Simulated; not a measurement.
# The substitutional impurity O_P in BP (F-43m) at charge +1, part 2 of 2

One charge state (+1) of a substitutional impurity in BP (F-43m), run in a cell of 54 host atoms with 1 P taken out and 1 O put in.

Plane-wave PAW DFT, r2SCAN; relaxation and single points of a defect supercell at fixed charge in a uniform background.

So far: The structure; Geometry, r2SCAN.

### Step 3. Levels and charges at this geometry

Level of this step: plane-wave PAW DFT, r2SCAN; single point of a charged defect supercell on the structure relaxed with r2SCAN; PAW set soft_1.

This run also reports how far each state near the gap is spread.

qp1.point/input.yaml

```yaml
crystal:
  checkpoint: "../qp1.relax.run"
  host: checkpoint
total_charge: 1
basis:
  ecutwfc: 500
  xc_grid: 2
hamiltonian:
  xc: r2scan
  pseudopotentials: { kind: paw, paw: { folder: soft_1 } }
kpoints:
  mp_grid: { grid: [2, 2, 2], shift: [0.5, 0.5, 0.5] }
scf:
  occupations: { method: fixed }
  max_iter: 100
output:
  forces: true
  eigenvalues: true
  charged_corrections:
    epsilon: 9.31
    static_epsilon: 9.42
    defect_position: [0.25, 0.583333, 0.583333]
  eigenstates: { localisation: true }
  populations: true
  band_densities: [{ bands: [v1, v1] }, { bands: [c1, c1] }]
  write_density: true
  write_potential: true
  volumetric_format: npy
  elf: true
checkpoint:
  read: "../qp1.relax.run"
  write: "../qp1.point.run"
  compress: false
  write_wavefunctions: false
  write_every: 100000
```

The run is started by

```bash
$ dft run input.yaml --threads 4 --pin off --max-ram 7536MiB --backend cpu --events-out ev --progress --plain --runs-dir out
```

Numbers of over 12 decimals in the logs are rounded to 6 here.

What it wrote:

```text
[...]
Warning: the atoms were moved onto the symmetric positions of the space group found under crystal.symmetry.tolerance 1.0e-5 (fractional; [...]
Warning: checkpoint.read: the run can stay near the saved state's solution: 29 site(s) moved relative to the saved geometry (max |Δs| = 6.153e-6 fractional); [...]
crystal.checkpoint: the structure is that of <dir>, a `relax` run, at its step 16: its result, under r2scan at a charge of 1 e; 54 atoms read, 0 with a starting moment; crystal.structure_sha256 for this input is
[...]
Crystal: 54 atoms, lattice volume = 630.129 Å³
Basis set: ecut = 500 eV, 16049 PW (Γ), exchange–correlation on 144×144×144 points (8 copies of the dense FFT grid, shifted against one another)
Bands: 162, of which v1, the nominal top of the filled ones, is band 108 counted from 1 (107 counted from 0)
Symmetry: 6 space group operations
[...]
k-points: 2 of 8 (time reversal used)
[...]
SCF iter   1: F=—  HF=-24565.726618 eV  |F-HF|=—  |Δ(HF+E_count)|=         —  Δρ=1.71e-6  dr2=1.38e-8  dr2_τ=5.23e-8  ethr=1.28e-7  ⟨swp⟩=5.5  Hψ=2240  notcnv=0  defer=104
eigensolver tolerance schedule: the retry pair's looser diagonalisation over-reported the residual by 20020.74 of it (diagonalisation noise at 4.79 of the residual, at the tolerance the schedule requests for it); [...]
[...]
SCF iter   2: F=—  HF=-24565.726412 eV  |F-HF|=—  |Δ(HF+E_count)|=   2.06e-4  Δρ=9.98e-7  dr2=5.58e-9  dr2_τ=2.18e-10  ethr=6.40e-12  ⟨swp⟩=26.0  Hψ=3770  notcnv=0
SCF iter   3: F=-24565.726412 eV  HF=-24565.726412 eV  |F-HF|=1.82e-11  |Δ(HF+E_count)|=   2.28e-9  Δρ=4.33e-7  dr2=1.19e-9  dr2_τ=7.69e-11  ethr=2.58e-12  ⟨swp⟩=7.0  Hψ=1656  notcnv=0
SCF 1 converged in 3 iterations: F = -24565.726412 eV  dr2 = 1.19e-9
[...]
SCF converged after 3 iterations
Free energy (F): -24565.726412 eV
[...]
Internal energy: -24565.726412 eV  (E = F + TS)
E sigma→0 (E₀):  -24565.726412 eV
Fermi energy:    8.718798 eV
[...]
--- Forces (eV/Å), atoms counted from 1 ---
  atom   1  B     -0.00001174    -0.00013359    -0.00013359
  atom   2  P      0.00186187     0.00049044     0.00049044
  [... 3 atoms left out ...]
  atom   6  P      0.00040210    -0.00043403     0.00070962
  [... 3 atoms left out ...]
  atom  10  O     -0.01151565    -0.01151565    -0.01151565
  [... 3 atoms left out ...]
  atom  14  P      0.00040210     0.00070962    -0.00043403
  [... 2 atoms left out ...]
  atom  17  B      0.00082881    -0.00427958    -0.00427958
  [... 8 atoms left out ...]
  atom  26  P      0.00070962     0.00040210    -0.00043403
  [... 2 atoms left out ...]
  atom  29  B     -0.00427958     0.00082881    -0.00427958
  [... 3 atoms left out ...]
  atom  33  B     -0.00427958    -0.00427958     0.00082881
  [... 1 atom left out ...]
  atom  35  B     -0.00793150    -0.00793150    -0.00793150
  [... 12 atoms left out ...]
  atom  48  P     -0.00043403     0.00040210     0.00070962
  [... 3 atoms left out ...]
  atom  52  P     -0.00043403     0.00070962     0.00040210
  [... 2 atoms left out ...]
  max |Σ_I F_I| component: 9.37e-4 eV/Å
--- Charged-cell corrections in eV (Makov–Payne, q = +1.000 e, ε = 9.310 of the electrons, 9.420 with the ions) ---
[...]
E_corr1          = +0.260537  (monopole, q²α_M/2εL)
  F Makov-Payne    = n/a  (the rows are of the electrons' constant alone; dft place-levels tells what screens the charge)
[...]
--- Band table (eV) ---
[...]
--- Löwdin populations: 54 sites ---
  site symbol       q [e]
     0      B      3.6217
     1      P      4.2845
  [... 3 atoms left out ...]
     5      P      4.3358
  [... 3 atoms left out ...]
     9      O      6.3403
  [... 3 atoms left out ...]
    13      P      4.3358
  [... 2 atoms left out ...]
    16      B      3.2290
  [... 8 atoms left out ...]
    25      P      4.3358
  [... 2 atoms left out ...]
    28      B      3.2290
  [... 3 atoms left out ...]
    32      B      3.2290
  [... 1 atom left out ...]
    34      B      3.2719
  [... 12 atoms left out ...]
    47      P      4.3358
  [... 3 atoms left out ...]
    51      P      4.3358
  [... 2 atoms left out ...]
  spilling = 0.008065 (of n_electrons = 216.000000)
--- Band densities, each state counted as filled ---
  window                                       electrons  max residual (eV)  cut levels
  bands: [v1, v1]                               2.000000             1.7e-9           1
  bands: [c1, c1]                               2.000000             2.5e-4           0
```

Wall time 26 s (4 threads of Arm Neoverse V1, shared host); peak memory 1.7 GiB; 100 s of CPU time.

Reading the cycles: dr2 is the Hartree energy of the density residual (eV), the measure of convergence; HF is the Harris–Foulkes estimate of the energy, which meets the free energy F at convergence.

From eigenstates.tsv, first k-point; energies on the run's zero. The participation number counts the atoms that a state is spread over, of 54; bands count from 0.

```csv
spin,band,energy (eV),occupation,participation,largest share on,share
both,102,7.590,2.00,45.5,P6,0.03
both,103,7.815,2.00,50.3,B45,0.03
both,104,7.815,2.00,50.3,B3,0.03
both,105,8.040,2.00,49.4,B9,0.03
both,106,8.719,2.00,49.7,B11,0.03
both,107,8.719,2.00,49.7,B15,0.03
both,108,9.564,0.00,9.3,B35,0.29
both,109,10.725,0.00,27.1,B35,0.12
both,110,10.945,0.00,52.7,P16,0.03
both,111,10.945,0.00,52.7,P28,0.03
both,112,11.204,0.00,47.7,B35,0.04
```

Under r2SCAN at the first k-point of a 2×2×2 shifted mesh, the highest filled state is spread over 50 of 54 atoms, and the lowest empty one, 0.85 eV above it, is spread over 9 of 54 atoms.

Löwdin populations of the atoms near the centre, and their excess over far atoms of the same element, which can also hold differences between inequivalent host sites (the log counts sites from 0):

```csv
atom,distance from the centre (Å),electrons,excess
O10,0.33,6.340,-
B17,1.79,3.229,-0.380
B33,1.79,3.229,-0.380
B29,1.79,3.229,-0.380
B35,2.32,3.272,-0.337
P52,3.15,4.336,0.051
P14,3.15,4.336,0.051
P48,3.15,4.336,0.051
```

Smooth density of the highest filled band in the ac plane at fractional y = 0.583, through the centre, with atoms of P and O within 0.45 Å of it.

Ten steps, logarithmic in the rise over the least value, from '_' (0.00 × 1e-2 Å⁻³) to '@' (1.36 × 1e-2 Å⁻³), each cell a mean:
```
--**%%@@@@%%==::::--**%%@@@@%%**==----**##%%%%##++==--
----**##%%%%++--==----**##%%%%++--==----++##%%%%++--==
++----++****==++**++----++****++**##**--::++**##******
%%**--::::--==**####++::::--++##%%@@%%++::::==++##%%@@
@@##++::....--**####**--....--**%%@@%%##==::::==**%%@@
@@%%**==::..::==**##**++--::::==##%%%%##++==----==##@@
@@@@##++::____::==++******++--::==**%%####**++==--++##
##%%##++--::____..--++######**==----++####%%%%##++--==
--++++++**##==____..--++######++==::--++##%%%%%%**==::
::..::==##@@%%==..__..--++****==--::::--++**####++----
++--....==##@@%%++..__..::--==++****==::::--==++******
%%++::____--##%%**--......::==##%%%%##++::..::++##@@@@
@@##==::____--++++==----::..--**%%@@%%##==::::==##@@@@
@@%%**==--....--++**##**++--::==##%%%%##**==::--++%%@@
@@@@%%##**==::::++%%@@%%##**==::==##%%%%%%##++----**%%
%%@@@@@@%%##==::--##@@@@@@%%##==--==**%%@@%%%%**==--++
++##@@@@@@%%++--::==##%%@@@@%%++==--==##%%@@@@%%++----
--++##%%@@%%++--==--==**##%%##==--==--==**%%%%%%++----
++--==**##**++**##**==--++**********==::--++****++****
##++::::--==++%%%%##++----==++##%%%%**==..::--==##%%@@
%%##==::..::++##%%%%**==::::==**%%%%##++--....==**%%@@
@@%%**==::..--**##%%##++==::::==**%%%%##++--..::++##@@
%%%%####++--..==**######****==::==**%%%%##++==::--++##
**%%%%%%%%**--..--++##%%%%%%##++----**%%%%####++==--==
```
Columns run along a (9.6 Å), rows up along c (9.6 Å). Atoms in or near the plane, at fractional coordinates: P at (0.25, 0.25), O at (0.24, 0.57), P at (0.25, 0.92), P at (0.58, 0.26), P at (0.59, 0.58), P at (0.58, 0.92), P at (0.92, 0.25), P at (0.92, 0.58), P at (0.92, 0.91).

Smooth density of the lowest empty band in the ac plane at fractional y = 0.583, through the centre, with atoms of P and O within 0.45 Å of it.

Ten steps, logarithmic in the rise over the least value, from '_' (0.00 Å⁻³) to '@' (0.20 Å⁻³), each cell a mean:
```
..----==--::==******++--..______..........__....______
____..::::::..::----::::....__________________________
__________..::..::::..______________________......____
........::--==--::====--::..____..__________..::::..__
__..::::--==++**==--++++==--____....______......::::__
..::::::--==**####++--++++==::__::::..__..............
::::--::::--++##%%%%**--==++--__--====::..::--::....::
--==--::..::--++##%%%%**--====..==****++::::==--::..::
======::::****==++##%%##++--::::==******==::--==::..::
======----##@@%%==++**##**++--..--******==::::--::..--
--==------**@@@@**::==++++++--....--++++==::......__::
::::--------++**++..::====--::..::::::::::..____....__
__....::::----::....::::--::..__::----..__________....
..____..::----====----::::::..__::====--..__________..
....____::--========--::::....__..--==--::..__________
......__..::======--::......______..----::..__________
____....__..::--::::::....__________......____________
______......__..........::::..________________________
__________....::----::....::::..__..__________________
____________..--====--::........__....________________
..______......::::----::....______......______________
::::..__..----==--::::....________..........________..
------....--++++++==::____________....::......______..
--====--..::++******==::__________....::........____..
```
Columns run along a (9.6 Å), rows up along c (9.6 Å). Atoms in or near the plane, at fractional coordinates: P at (0.25, 0.25), O at (0.24, 0.57), P at (0.25, 0.92), P at (0.58, 0.26), P at (0.59, 0.58), P at (0.58, 0.92), P at (0.92, 0.25), P at (0.92, 0.58), P at (0.92, 0.91).

Electrostatic potential energy in the ac plane at fractional y = 0.583, through the centre, with atoms of P and O within 0.45 Å of it. With pseudopotentials it is smooth inside the atoms' cores, unlike the true potential.

Ten even steps from '0' (-40 eV) to '9' (12 eV), each cell a mean:
```
888850026888851026888861026
799860002799961002799961001
489984000589984000589984000
489998533689998522589998521
789999987889999987899999977
889999999889999998899999998
668999999878998998778999998
646899999988875578768875678
766775799999851026888851026
788851159999961001699961002
589983026999984000489984000
589997436999998522589998522
799999878899999977789999877
899999986689999998899999998
679988886468988998779999998
668865577668864578768875678
888850026888840026888851026
799860002799850002799950002
589984000589984001589983000
689998523689998533689998522
899999987899999988899999977
899999998899999998899999998
778988998778998998779999998
768864578768875578768876688
```
Columns run along a (9.6 Å; values clipped at the 3rd and 97th percentile), rows up along c (9.6 Å). Atoms in or near the plane, at fractional coordinates: P at (0.25, 0.25), O at (0.24, 0.57), P at (0.25, 0.92), P at (0.58, 0.26), P at (0.59, 0.58), P at (0.58, 0.92), P at (0.92, 0.25), P at (0.92, 0.58), P at (0.92, 0.91).

From the caveats of place-levels on the r2SCAN run of this state at a 2×2×2 shifted mesh, each cut to its opening words:

- charge +1: its alignment with the host at atomic sites is doubtful: the mean over the far sites moves by -0.2763 eV from their farther parts to their nearer, more than [...]

### Step 4. Outcome

- charge: +1
- total moment: none, the run has no spin polarisation
- energy gained in the first finished relaxation of this state as set up: 1.89 eV, from the randomly displaced start
- largest displacement from the ideal sites: 0.37 Å
- neighbours of O10: B 1.69, B 1.69, B 1.69, B 2.65, P 2.94, P 2.94, P 2.94 Å
- correction by place-levels, image charge and alignment (r2SCAN): -0.01 eV
- move of O10 off its site: 0.32 Å
- highest filled state at the first k-point: spread over 50 of 54 atoms
- lowest empty state at the first k-point: 0.85 eV above it, spread over 9 of 54 atoms

At charge +1 the cell relaxes by 1.89 eV from its start (a figure that depends in part on that start) in its first finished relaxation; after the last one (r2SCAN) atoms stand up to 0.37 Å from the ideal sites; at the first k-point the highest filled state is spread over 50 of 54 atoms and the lowest empty one lies 0.85 eV above it. place-levels (r2SCAN) holds charge +1 at 0 μB (lowest) and 2 μB (1.01 eV over the lowest), and puts (+1/0) at 0.39 eV above the valence top, with a gap of 1.41 eV. The energy fell by 1.886 eV from the randomly displaced start; against the sites as typed, B35 ends farthest off, by 0.37 Å, once the mean shift is taken out. Against a neutral run at the same places, place-levels reads the difference in charge as narrow (0.60 Å where it is widest against the cell, wide from 1.36 Å); the carrier so read can be that of either run. What this leaves open: r2SCAN makes the gap too small and tends to spread out bound carriers.

[Logs are printed without paths, hosts, clocks, repeated set-up lines and the standing remarks that a program may print on its own settings, such as how far it seeks lower states.]

[Hosts, paths, dates, database ids (printed as entryN), source tags and the programs' standing remarks are cut or masked in the printed files.]

[A defect's name tells the site on which it was built; relaxed atoms can leave that site.]

[For some hosts the program warned that the k-mesh of the response run may be too coarse for force constants and the static dielectric constant; such warnings are not shown here.]
